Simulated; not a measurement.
## HfPbO3, mode at Γ of 119.1i cm⁻¹, pattern of space group no. 38: energy from the parent against largest atomic shift, fitted and tested on a withheld row

System: HfPbO3, mode at Γ of 119.1i cm⁻¹, pattern of space group no. 38, 1 Hf, 1 Pb and 3 O in the cell. Cell as run: a = 4.119, b = 4.119, c = 4.119 Å, angles 90.0, 90.0, 90.0°, 5 atoms. From the study “What HfPbO3 (Pm-3m) distorts into”.

Method: DFT PBEsol, scalar-relativistic, plane waves, PAW; PAW set soft_1. Settings shared by all rows: cutoff 420 eV. Each path keeps the symmetry of its pattern, so a lower phase may lie along a pattern not tried. Spin-orbit coupling is left out, which can matter for the heavy elements here.

Results; the value marked ? is withheld:

| largest atomic shift (Å) | energy from the parent (meV/atom) |
| --- | --- |
| 0 | 0.00 |
| 0.04 | -0.47 |
| 0.08 | -1.86 |
| 0.14 | -5.42 |
| 0.22 | -11.89 |
| 0.32 | -19.34 |
| 0.45 | -16.93 |
| 0.6 | ? |

**Question.** Fit the rows given and predict the energy from the parent at largest atomic shift = 0.6 Å.

**Law.** Measured from the parent, where it is zero, the energy is expanded in even powers of the amplitude, as for a mode whose two signs are alike. In symbols, E = c2 u² + c4 u⁴ + c6 u⁶, with energy from the parent in meV/atom.

**Fit.** Least squares on 6 rows gives c2 = -296.894, c4 = 1056.95 and c6 = -18.1449.

| largest atomic shift (Å) | computed | fit | computed − fit |
| --- | --- | --- | --- |
| 0.04 | -0.47 | -0.472 | 0.002 |
| 0.08 | -1.86 | -1.857 | -0.003 |
| 0.14 | -5.42 | -5.413 | -0.007 |
| 0.22 | -11.89 | -11.896 | 0.006 |
| 0.32 | -19.34 | -19.339 | -0.001 |
| 0.45 | -16.93 | -16.930 | 0.000 |

The quadratic term is negative, so the parent is unstable along this mode; the fit's minimum lies at u = 0.375 Å, 20.9 meV/atom down.

**Prediction.** At largest atomic shift = 0.6 Å the law predicts 29.252 meV/atom. The computed value is 33.10 meV/atom, 3.848 above the prediction (13.2 % of it). The row lies beyond the fitted rows, so this is an extrapolation. The miss is 960 times the rms residual of the fit, 0.004.

So the prediction fails: the law follows the fitted rows but not this one.

Measured cost of this study's runs, whether or not they are used above (PBEsol, HfPbO3, 5 atoms, cutoff 420 eV), all on 4 threads of Arm Neoverse V1, shared host:

| run | k-mesh | runs | wall time |
| --- | --- | --- | --- |
| SCF | 4×4×4 | 1 | 0.98 s |
| cell relaxation | 8×8×8 | 3 | 4.2 to 21 s each |
| DFPT phonons and Raman tensors | 8×8×8 | 2 | 5.7 to 14 min each |
| cell relaxation | 12×12×12 | 3 | 9 s to 3.2 min each |
| DFPT phonons and Raman tensors | 12×12×12 | 1 | 11 min |
| SCF | 12×12×12 | 24 | 4.5 to 28 s each |
| cell relaxation | 6×6×6 | 1 | 9.3 s |
| DFPT phonons and Raman tensors | 6×6×6 | 1 | 14 min |

[Hosts, paths, dates, database ids (printed as entryN), source tags and the programs' standing remarks are cut or masked in the printed files.]
